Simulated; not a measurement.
Rows from a G0W0 calculation on ZrBrN (layers cut from the bulk crystal) (G0W0 on PBE, plane waves, PAW; 6×6×1 mesh, 117 empty bands, screening to 25 eV), in eV. Spin-orbit coupling is left out.

| row | k | band | start | Σx | Σc at the solution | Vxc |
| --- | --- | --- | --- | --- | --- | --- |
| A | Γ | v2 | -6.775 | -20.334 | 2.845 | -17.020 |
| B | Γ | v1 | -6.303 | -20.169 | 2.854 | -17.393 |
| C | (0.333, 0.333, 0.000) | c2 | -3.502 | -10.490 | -4.076 | -16.147 |
| D | (0.333, 0.333, 0.000) | v1 | -6.658 | -21.527 | 3.261 | -18.466 |
| E | Γ | c1 | -3.578 | -10.553 | -4.309 | -16.532 |
| F | (0.333, 0.333, 0.000) | c1 | -4.609 | -11.309 | -3.289 | -16.049 |

Give the quasiparticle energies and the shift of each level.

The quasiparticle equation reads E = start + Σx + Σc(E) − Vxc.

| row | E (eV) | shift (eV) |
| --- | --- | --- |
| A | -7.245 | −0.469 |
| B | -6.224 | +0.079 |
| C | -1.921 | +1.581 |
| D | -6.458 | +0.200 |
| E | -1.907 | +1.671 |
| F | -3.158 | +1.451 |

The gap over the computed points goes from 1.69 eV to 3.07 eV.

Limits: not at the basis limit; coarse mesh for a sheet; no spin-orbit coupling.

The run (G0W0, PBE, ZrBrN, 6 atoms, k-mesh 6×6×1, cutoff 420 eV, 117 empty bands, screening cutoff 25 eV, contour deformation) took 36 s on 4 threads of Arm Neoverse V1, shared host.

[Runs of the session that timed out or met a known fault of the program may be left out.]

[Cells called generated may have been cut or substituted from an entry of the Crystallography Open Database or the Materials Project.]

[Hosts, paths, dates, database ids (printed as entryN), source tags and the programs' standing remarks are cut or masked in the printed files.]
